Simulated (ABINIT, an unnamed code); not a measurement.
LiBr (P6_3mc), treated twice.

```
Li Br
1.0
     4.13987    0.00000    0.00000
    -2.06994    3.58523    0.00000
     0.00000    0.00000    6.69329
Li Br
2 2
Direct
  0.66667 0.33333 0.87688
  0.33333 0.66667 0.37688
  0.66667 0.33333 0.49812
  0.33333 0.66667 0.99812
```

The cell and positions are those that the Materials Project relaxed with its own functionals (PBE, PBE+U or r2SCAN), kept fixed. This is not the form that LiBr usually takes at ambient conditions.

The first (ABINIT, G0W0 on LDA, norm-conserving files, 3×3×2 mesh, 75 bands, screening to 114.3 eV, Godby-Needs plasmon pole) moved the gap on the mesh from 4.63 eV to 7.05 eV.

Q: What gap does the second give (unnamed code, G0W0 on LDA, norm-conserving files, 3×3×2 mesh, 75 bands, screening to 114.29 eV, Godby-Needs plasmon pole)?

7.09 eV, that is +0.04 eV from the first. The unnamed code solves the quasiparticle equation, where the first program linearises it; linearised, the unnamed code gives 7.118 eV. The starting gaps are 4.634 eV and 4.628 eV, so the corrections differ by +0.051 eV. No run here separates the causes.

In the G0W0 run levels were corrected at 1 k point alone, so a gap called «on the mesh» is the least over those, and an edge elsewhere would be missed.

The 3×3×2 mesh is coarse for this cell (its supercell is 12 Å along the shortest edge). The RPA ε∞ on it, from the LDA start, is 2.71 and 2.82; such meshes misread the long-range screening, most where the gap is narrow.

Measured cost of this study's runs, whether or not they are used above (LDA, LiBr, 4 atoms), on shared hosts:

| program | run | k-mesh | cutoff | bands | empty bands | screening cutoff | frequencies | hardware | wall time |
| --- | --- | --- | --- | --- | --- | --- | --- | --- | --- |
| unnamed code | G0W0 | 3×3×2 | 898 eV | – | 65 | 114.3 eV | plasmon pole | 4 threads of Arm Neoverse V1 | 5.8 s |

Each time is that of one step. Some steps read the files of earlier runs, which need not all be listed here.

[Paths, hosts, dates, memory and timing lines, banners, echoed tables and standing remarks are left out of the program output.]

[Logs are printed without paths, hosts, clocks, repeated set-up lines and the standing remarks that a program may print on its own settings, such as how far it seeks lower states.]

[Runs of the session that timed out or met a known fault of the program may be left out.]

[Hosts, paths, dates, database ids (printed as entryN), source tags and the programs' standing remarks are cut or masked in the printed files.]

[G0W0 gaps are taken among the corrected bands and points alone; a level outside them can change the order at an edge.]

[Where the unnamed code stands beside ABINIT at settings called matched, ABINIT's density can come from a denser mesh and the files from another edition; pairs whose starting gaps differed by over 0.03 eV were left out, so agreement reads better than it is.]
